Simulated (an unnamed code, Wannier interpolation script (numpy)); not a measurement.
# MnAu: cost and accuracy of the Hall conductivities

Aim: repeat the whole chain for MnAu with tighter settings, and see what each step buys.

Program: the unnamed code. Level of theory: PBEsol, plane waves, spinors with spin–orbit coupling; Wannier interpolation. Results are calculated unless marked as measured.

This is a report of a sequence of runs, with most program output left out.

## 1. The starting structure

It takes space group P4/mmm (No. 123, tetragonal). Conventional cell: a = 3.189 Å, b = 3.189 Å, c = 3.310 Å, α = 90.00°, β = 90.00°, γ = 90.00°. Mn has 8 Au at 2.80 Å nearest. Nearest to Au lie 8 Mn at 2.80 Å. Farther neighbours are not listed.

The cell is taken from the Materials Project. The cell comes from a database of computed structures and need not be a phase that has been made.

## 2. SCF on spinors, the unnamed code

Without spin–orbit coupling the anomalous Hall conductivity of a collinear magnet vanishes, so the run uses two-component states. It also sets the energy scale for the windows of the Wannier step. With the coupling on, the direction of the moments lowers the symmetry and decides which components may be finite. A path through the zone is solved too, as a test for the model.

Starting order: parallel moments, majority spin along (0.00, 0.00, 1.00).

Input file input.yaml:

```yaml
crystal:
  lattice:
    - [3.188725, 0.0, 0.0]
    - [0.0, 3.188725, 0.0]
    - [0.0, 0.0, 3.309863]
  atoms:
    - { symbol: Mn, position: [0.5, 0.5, 0.5], spin: 3.5, spin_axis: [0.0, 0.0, 1.0] }
    - { symbol: Au, position: [0.0, 0.0, 0.0] }
kpoints:
  mp_grid: { grid: [5, 5, 5] }
  band_path:
    path:
      - [0.0, 0.0, 0.0]
      - [0.0, 0.5, 0.0]
      - [0.5, 0.5, 0.0]
      - [0.0, 0.0, 0.0]
      - [0.0, 0.0, 0.5]
      - [0.0, 0.5, 0.5]
    npoints: 15
scf:
  occupations: { method: fermi_dirac, width: 0.05 }
  n_extra_bands: 20
  max_iter: 120
hamiltonian:
  xc: pbesol
  pseudopotentials: { kind: nc_fr }
magnetization:
  noncollinear: true
  spin_orbit: true
basis:
  ecutwfc: 910.0
output:
  write_bands: true
  eigenvalues: true
checkpoint:
  write: ck
```

Started as:

```bash
$ dft run input.yaml --threads 2 --pin off --max-ram 5120MiB --backend cpu --events-out ev --progress --plain --runs-dir out
```

Wall time 42 s (2 threads of Arm Neoverse V1, shared host); peak memory 0.62 GiB.

Read from the output:

* Fermi energy: 16.81 eV
* magnetization: 3.906 μB

The run ends ferromagnetic, in the typed pattern.

The cutoff lies under the one recommended for these potentials, to save time; total energies need not be converged at it.

## 3. Wannier functions

Hall sums need up to millions of k-points, far too many to solve directly. Wannier functions carry the Hamiltonian from a coarse mesh to any point. States in the frozen window are kept exactly on the mesh, and the wide outer window gives the s and p orbitals states to project on.

Trial orbitals: Mn 4s, Mn 4p, Mn 3d, Au 6s, Au 6p and Au 5d (36 spinor functions). The windows are counted from the Fermi energy of the run before: outer to 37.9 eV above it, frozen to 2.0 eV.

input.yaml, the sections that differ from step 2:

```yaml
kpoints:
  mp_grid: { grid: [5, 5, 5] }
checkpoint:
  read: ck
  post_process_only: true
output:
  wannier:
    kmesh: [4, 4, 4]
    projections:
      - { species: Mn, l: s, shell: 4 }
      - { species: Mn, l: p, shell: 4 }
      - { species: Mn, l: d, shell: 3 }
      - { species: Au, l: s, shell: 6 }
      - { species: Au, l: p, shell: 6 }
      - { species: Au, l: d, shell: 5 }
    seedname: w
    disentanglement:
      window: [7.62, 54.7]
      frozen_window: [7.62, 18.81]
      conv_tol: 1.0e-07
      mix: 0.5
    minimise: true
    conv_tol: 1.0e-05
    max_iter: 1500
    write_tb: true
    ahc: { kmesh: [16, 16, 16], sigma_tolerance_s_per_cm: 50.0 }
# crystal, scf, hamiltonian, magnetization, basis: as in step 2
```

Elapsed: 2.7 min, on 2 threads; peak memory 0.92 GiB.

This step gave:

| Quantity | Value |
| --- | --- |
| gauge-invariant spread | 25.36 Å² |
| total spread | 31.20 Å² |
| line searches of the spread | 36 |
| subspace iterations | 81 |
| mean miss of frozen states between mesh points | 0.004761 eV |

The run warns that some states missed the solver's threshold; the test on the path below shows whether that reached the model.

## 4. Sums over the zone

Now the model is summed over the zone. Several meshes show the convergence; the finer ones use the symmetry of the state to skip equivalent points.

A script picks the subspace from the projections, lowers the spread by a short descent, and takes spin and orbital operators from the orthonormalised projections. Pairs of states closer than 0.02 eV are damped in the spin and orbital sums (the key broadening serves the optics alone). Meshes are rounded to multiples of the Wannier mesh, and the results are averaged over the point group, which imposes its zeros and equalities. The tops of the windows are set anew from the energies on the Wannier mesh. The key l_leaves_out drops the listed p shells from the orbital operator. Vectors are given as (σ_yz, σ_zx, σ_xy). The axis is that of the majority spin, which the programs print as a positive magnetization (up less down electrons); the magnetic moment of electrons points against their spin, so papers that count along it give the other sign.

Input file berry.in:

```
seed = w
model = projections
fermi_energy = 16.81371
temperature = 300
threads = 2
electrons = 18
moments = -0.000 0.000 3.562  0.000 0.000 0.058
meshes = 16 16 16  36 36 36  56 56 56
reduce_mesh = true
outer_window = 7.62 54.63
frozen_window = 7.62 18.81
subspace_iterations = 15
spread_steps = 150
start = atomic
l_leaves_out = 2 5  # p shells of the metals
broadening = 0.05
plane = -0.5 -0.0 -0.5  1 0 0  0 0 1
plane_points = 61
node_window = 0.2
node_mesh = 14
tight_binding_limit = true
bands_file = bands.tsv
path = 0 0 0  0 0.5 0  0.5 0.5 0  0 0 0  0 0 0.5  0 0.5 0.5
check_window = 1.5
```

Started as:

```bash
$ python berry.py berry.in
```

Run time: 64 s. Hardware: 2 threads; peak memory 0.33 GiB.

Counting electrons on the dense mesh moves the Fermi energy by +115 meV from the typed one; the mesh and smearing of the self-consistent run and the miss of the model all enter. All sums of the script use the moved value.

The model follows the run's bands within 1.5 eV of the Fermi energy to 19 meV r.m.s. and 209 meV at worst, inside the 50 and 400 meV that were set as limits.

On the meshes from coarse to fine the Hall conductivity along the spin axis at 300 K reads -265, -117 and -261 S/cm. The last step changes it by about 55 %, so the sum is not converged.

On the meshes from coarse to fine the spin Hall component z:xy at 300 K reads 120, 85 and 85 (hbar/e) S/cm. The last step changes it by under 1 %.

T = 300 K, mesh [56, 56, 56]. Table of anomalous Hall conductivity, xy by shift of the Fermi energy, zero at the neutral filling:

shift of the Fermi energy (eV), anomalous Hall conductivity, xy (S/cm) and a bar from the least value:
```
    -1.50         85 #############
    -1.40        162 ###############
    -1.30        470 #######################
    -1.20        752 ##############################
    -1.10        319 ###################
    -1.00         52 ############
    -0.90       -160 ######
    -0.80       -195 ######
    -0.65       -236 ####
    -0.55       -278 ###
    -0.45       -277 ###
    -0.35       -298 ###
    -0.25       -320 ##
    -0.15       -336 ##
    -0.05       -247 ####
     0.00       -261 ####
     0.05       -256 ####
     0.15       -139 #######
     0.25       -290 ###
     0.35       -347 ##
     0.45       -409 
     0.55       -323 ##
     0.65       -153 #######
     0.80       -152 #######
     0.90        238 #################
     1.00        139 ##############
     1.10        131 ##############
     1.20         92 #############
     1.30        235 #################
     1.40        380 ####################
     1.50        352 ####################
```

T = 300 K, mesh [56, 56, 56]. Table of spin Hall conductivity, z:xy by shift of the Fermi energy, zero at the neutral filling:

```tsv
shift of the Fermi energy (eV)	spin Hall conductivity, z:xy ((hbar/e) S/cm)
-1.50	651
-1.35	683
-1.20	408
-1.05	299
-0.95	360
-0.80	370
-0.65	321
-0.50	272
-0.35	230
-0.20	163
-0.05	84.3
0.00	85.1
0.05	94.5
0.20	187
0.35	267
0.50	170
0.65	68.4
0.80	-13.1
0.95	89.7
1.05	60.7
1.20	19
1.35	-21.1
1.50	-25.8
```

## 5. SCF on spinors, the unnamed code

The chain is run anew with the cutoff, the self-consistent mesh and the top of the frozen window raised together, so their effects aren't told apart.

Starting order: parallel moments, majority spin along (0.00, 0.00, 1.00).

input.yaml, the sections that differ from step 3:

```yaml
kpoints:
  mp_grid: { grid: [7, 7, 6] }
  band_path:
    path:
      - [0.0, 0.0, 0.0]
      - [0.0, 0.5, 0.0]
      - [0.5, 0.5, 0.0]
      - [0.0, 0.0, 0.0]
      - [0.0, 0.0, 0.5]
      - [0.0, 0.5, 0.5]
    npoints: 15
basis:
  ecutwfc: 1040.0
output:
  write_bands: true
  eigenvalues: true
checkpoint:
  write: ck
# crystal, scf, hamiltonian, magnetization: as in step 3
```

Started as:

```bash
$ dft run input.yaml --threads 2 --pin off --max-ram 5120MiB --backend cpu --events-out ev --progress --plain --runs-dir out
```

Run time: 74 s. Hardware: 2 threads; peak memory 0.72 GiB; 2.5 min of CPU time.

This step gave:

- Fermi energy: 16.90 eV
- magnetization: 4.177 μB

The run ends ferromagnetic, in the typed pattern.

Against the run before, the free energy moves by -306 meV an atom.

## 6. The Wannier set

The Wannier step is made anew for this run.

Trial orbitals: Mn 4s, Mn 4p, Mn 3d, Au 6s, Au 6p and Au 5d (36 spinor functions). The windows are counted from the Fermi energy of the run before: outer to 37.9 eV above it, frozen to 3.0 eV.

input.yaml, the sections that differ from step 5:

```yaml
kpoints:
  mp_grid: { grid: [7, 7, 6] }
checkpoint:
  read: ck
  post_process_only: true
output:
  wannier:
    kmesh: [4, 4, 4]
    projections:
      - { species: Mn, l: s, shell: 4 }
      - { species: Mn, l: p, shell: 4 }
      - { species: Mn, l: d, shell: 3 }
      - { species: Au, l: s, shell: 6 }
      - { species: Au, l: p, shell: 6 }
      - { species: Au, l: d, shell: 5 }
    seedname: w
    disentanglement:
      window: [7.58, 54.79]
      frozen_window: [7.58, 19.9]
      conv_tol: 1.0e-07
      mix: 1.0
    minimise: true
    conv_tol: 1.0e-05
    max_iter: 1500
    write_tb: true
    ahc: { kmesh: [16, 16, 16], sigma_tolerance_s_per_cm: 50.0 }
# crystal, scf, hamiltonian, magnetization, basis: as in step 5
```

The job ended after 3.4 min (2 threads; peak memory 1.1 GiB; 6.7 min of CPU time).

This step gave:

```
gauge-invariant spread                         : 25.48 Å²
total spread                                   : 31.40 Å²
line searches of the spread                    : 39
subspace iterations                            : 44
mean miss of frozen states between mesh points : 0.007552 eV
```

The run warns that some states missed the solver's threshold; the test on the path below shows whether that reached the model.

## 7. Sums over the zone

The script again builds its own model from the overlaps and sums it.

Input file berry.in:

```
seed = w
model = projections
fermi_energy = 16.90441
temperature = 300
threads = 2
electrons = 18
moments = -0.000 0.000 3.687  0.000 0.000 0.122
meshes = 16 16 16  36 36 36  56 56 56
reduce_mesh = true
outer_window = 7.58 54.68
frozen_window = 7.58 19.90
subspace_iterations = 15
spread_steps = 150
start = atomic
broadening = 0.1
plane = -0.5 -0.5 -0.0  1 0 0  0 1 0
plane_points = 61
node_window = 0.2
node_mesh = 14
tight_binding_limit = true
bands_file = bands.tsv
path = 0 0 0  0 0.5 0  0.5 0.5 0  0 0 0  0 0 0.5  0 0.5 0.5
check_window = 1.5
```

Started as:

```bash
$ python berry.py berry.in
```

Wall time 66 s (2 threads); peak memory 0.33 GiB; 1.9 min of CPU time.

Counting electrons on the dense mesh moves the Fermi energy by +26 meV from the typed one; the mesh and smearing of the self-consistent run and the miss of the model all enter. All sums of the script use the moved value.

The model follows the run's bands within 1.5 eV of the Fermi energy to 9.7 meV r.m.s. and 50 meV at worst, inside the 50 and 400 meV that were set as limits.

On the meshes from coarse to fine the Hall conductivity along the spin axis at 300 K reads -230, -195 and -216 S/cm. The last step changes it by about 10 %.

On the meshes from coarse to fine the spin Hall component z:xy at 300 K reads 67, 91 and 76 (hbar/e) S/cm. The last step changes it by about 19 %, so the sum is not converged.

## 8. Self-consistent run, the unnamed code

The chain is run anew with the cutoff, the self-consistent mesh, the Wannier mesh and the top of the frozen window raised together, so their effects aren't told apart.

Starting order: parallel moments, majority spin along (0.00, 0.00, 1.00).

input.yaml, the sections that differ from step 6:

```yaml
kpoints:
  mp_grid: { grid: [8, 8, 8] }
  band_path:
    path:
      - [0.0, 0.0, 0.0]
      - [0.0, 0.5, 0.0]
      - [0.5, 0.5, 0.0]
      - [0.0, 0.0, 0.0]
      - [0.0, 0.0, 0.5]
      - [0.0, 0.5, 0.5]
    npoints: 15
basis:
  ecutwfc: 1310.0
output:
  write_bands: true
  eigenvalues: true
checkpoint:
  write: ck
# crystal, scf, hamiltonian, magnetization: as in step 6
```

Started as:

```bash
$ dft run input.yaml --threads 2 --pin off --max-ram 5120MiB --backend cpu --events-out ev --progress --plain --runs-dir out
```

It took 2.6 min on 2 threads; peak memory 1.1 GiB.

This step gave:

| Property | Result |
| --- | --- |
| Fermi energy | 16.91 eV |
| magnetization | 4.135 μB |

The run ends ferromagnetic, in the typed pattern.

Against the run before, the free energy moves by -46 meV an atom.

## 9. The Wannier set

Trial orbitals: Mn 4s, Mn 4p, Mn 3d, Au 6s, Au 6p and Au 5d (36 spinor functions). The windows are counted from the Fermi energy of the run before: outer to 37.9 eV above it, frozen to 4.0 eV.

input.yaml, the sections that differ from step 8:

```yaml
kpoints:
  mp_grid: { grid: [8, 8, 8] }
checkpoint:
  read: ck
  post_process_only: true
output:
  wannier:
    kmesh: [5, 5, 5]
    projections:
      - { species: Mn, l: s, shell: 4 }
      - { species: Mn, l: p, shell: 4 }
      - { species: Mn, l: d, shell: 3 }
      - { species: Au, l: s, shell: 6 }
      - { species: Au, l: p, shell: 6 }
      - { species: Au, l: d, shell: 5 }
    seedname: w
    disentanglement:
      window: [7.59, 54.79]
      frozen_window: [7.59, 20.91]
      conv_tol: 1.0e-07
      mix: 1.0
    minimise: true
    conv_tol: 1.0e-05
    max_iter: 1500
    write_tb: true
    ahc: { kmesh: [15, 15, 15], sigma_tolerance_s_per_cm: 10.0 }
# crystal, scf, hamiltonian, magnetization, basis: as in step 8
```

Wall time 6.7 min (2 threads); peak memory 2.4 GiB.

Numbers from this step:

* gauge-invariant spread: 26.40 Å²
* total spread: 32.56 Å²
* line searches of the spread: 37
* subspace iterations: 63
* mean miss of frozen states between mesh points: 0.005093 eV

The run warns that some states missed the solver's threshold; the test on the path below shows whether that reached the model.

## 10. Berry-phase sums

Input file berry.in:

```
seed = w
model = projections
fermi_energy = 16.90732
temperature = 300
threads = 2
electrons = 18
moments = 0.000 0.000 3.671  0.000 -0.000 0.111
meshes = 15 15 15  35 35 35  55 55 55
reduce_mesh = true
outer_window = 7.59 54.47
frozen_window = 7.59 20.91
subspace_iterations = 15
spread_steps = 150
start = atomic
broadening = 0.1
plane = -0.5 -0.0 -0.5  1 0 0  0 0 1
plane_points = 61
node_window = 0.2
node_mesh = 14
tight_binding_limit = true
bands_file = bands.tsv
path = 0 0 0  0 0.5 0  0.5 0.5 0  0 0 0  0 0 0.5  0 0.5 0.5
check_window = 1.5
```

Started as:

```bash
$ python berry.py berry.in
```

Elapsed: 81 s, on 2 threads; peak memory 0.57 GiB; 2.1 min of CPU time.

Counting electrons on the dense mesh moves the Fermi energy by +29 meV from the typed one; the mesh and smearing of the self-consistent run and the miss of the model all enter. All sums of the script use the moved value.

The model follows the run's bands within 1.5 eV of the Fermi energy to 20 meV r.m.s. and 89 meV at worst, inside the 50 and 400 meV that were set as limits.

On the meshes from coarse to fine the Hall conductivity along the spin axis at 300 K reads 114, -216 and -235 S/cm. The last step changes it by about 8 %.

On the meshes from coarse to fine the spin Hall component z:xy at 300 K reads 144, 93 and 96 (hbar/e) S/cm. The last step changes it by about 2 %.

## 11. Side by side

```tsv
run	Hall conductivity along the spin axis (S/cm)	spin Hall conductivity ((hbar/e) S/cm)	miss along the path near the Fermi energy, r.m.s. (eV)	core-minutes
910 eV, SCF 5×5×5, Wannier 4×4×4	-261	85	0.0185	9.0
1040 eV, SCF 7×7×6, Wannier 4×4×4	-216	76	0.00973	11
1310 eV, SCF 8×8×8, Wannier 5×5×5	-235	96	0.0197	21
```

The runs together. Anomalous Hall conductivity against shift of the Fermi energy, zero at the neutral filling:

```tsv
shift of the Fermi energy (eV)	910 eV, SCF 5×5×5, Wannier 4×4×4 (S/cm)	1040 eV, SCF 7×7×6, Wannier 4×4×4 (S/cm)	1310 eV, SCF 8×8×8, Wannier 5×5×5 (S/cm)
-1.50	85.2	86.6	237
-1.40	162	374	171
-1.35	264	614	409
-1.25	710	666	694
-1.20	752	393	559
-1.10	319	-134	247
-1.00	52.2	-77.4	-14.5
-0.95	-103	-115	-93.7
-0.85	-187	-155	-184
-0.75	-207	-193	-200
-0.70	-221	-197	-202
-0.60	-256	-213	-243
-0.55	-278	-222	-239
-0.45	-277	-231	-234
-0.35	-298	-205	-232
-0.30	-306	-230	-220
-0.20	-346	-268	-255
-0.10	-318	-197	-239
-0.05	-247	-183	-211
0.00	-261	-216	-235
0.05	-256	-231	-267
0.10	-172	-196	-232
0.20	-228	-163	-246
0.30	-333	-342	-314
0.35	-347	-400	-336
0.45	-409	-491	-523
0.55	-323	-441	-564
0.60	-196	-337	-307
0.70	-204	-262	-217
0.75	-190	-259	-181
0.85	-23.4	-94.3	-132
0.95	245	281	212
1.00	139	259	311
1.10	131	143	200
1.20	92.3	72.1	118
1.25	140	79.7	95.2
1.35	341	158	146
1.40	380	242	184
1.50	352	236	259
```

## 12. What came out

| Property | Result |
| --- | --- |
| Hall conductivity along the spin axis, 910 eV, SCF 5×5×5, Wannier 4×4×4 | -261 S/cm, in doubt |
| Hall conductivity along the spin axis, 1040 eV, SCF 7×7×6, Wannier 4×4×4 | -216 S/cm |
| Hall conductivity along the spin axis, 1310 eV, SCF 8×8×8, Wannier 5×5×5 | -235 S/cm, in doubt |

**Reading.** From the first to the last of the runs compared the Hall conductivity along the spin axis goes from -261 to -235 S/cm, at 2.4 times the cost; the last two runs differ by about 19, less than the last mesh step of their own sums (21), so at the Fermi energy no effect of these settings is shown. In doubt for 910 eV, SCF 5×5×5, Wannier 4×4×4: the Hall value (not converged in the mesh) and the spin Hall value (on the coarsest mesh the averaging over the point group removed a part that isn't small against it). In doubt for 1040 eV, SCF 7×7×6, Wannier 4×4×4: the spin Hall value (not converged in the mesh; on the coarsest mesh the averaging over the point group removed a part that isn't small against it). In doubt for 1310 eV, SCF 8×8×8, Wannier 5×5×5: the Hall value (the coarsest mesh lies far off, so two meshes alone agree). The key l_leaves_out is set in some of the runs alone, so the orbital Hall values in their logs rest on different operators. The spin Hall value goes 85? → 76? → 96 (? marks a value in doubt). The net moment goes 3.91 → 4.18 → 4.14 μB, and the miss along the path 19 → 9.7 → 20 meV. Only the intrinsic part is computed; wherever there are carriers, scattering adds side-jump and skew parts of either sign. The typed magnetic state was kept; it was not shown to be the lowest, and a real sample may order otherwise. The cell comes from a database of computed structures and need not be a phase that has been made.

[Logs and program files are shortened in this print: banners, set-up blocks, solver, clock and traceback lines can be left out without a mark of their own.]

[Logs are printed without paths, hosts, clocks, repeated set-up lines and the standing remarks that a program may print on its own settings, such as how far it seeks lower states.]

[Hosts, paths, dates, database ids (printed as entryN), source tags and the programs' standing remarks are cut or masked in the printed files.]

[Where a cell is said to come from a database of computed structures, the database is the Materials Project.]

[Lattice constants of own cells that a recipe calls measured were typed without a cited source.]
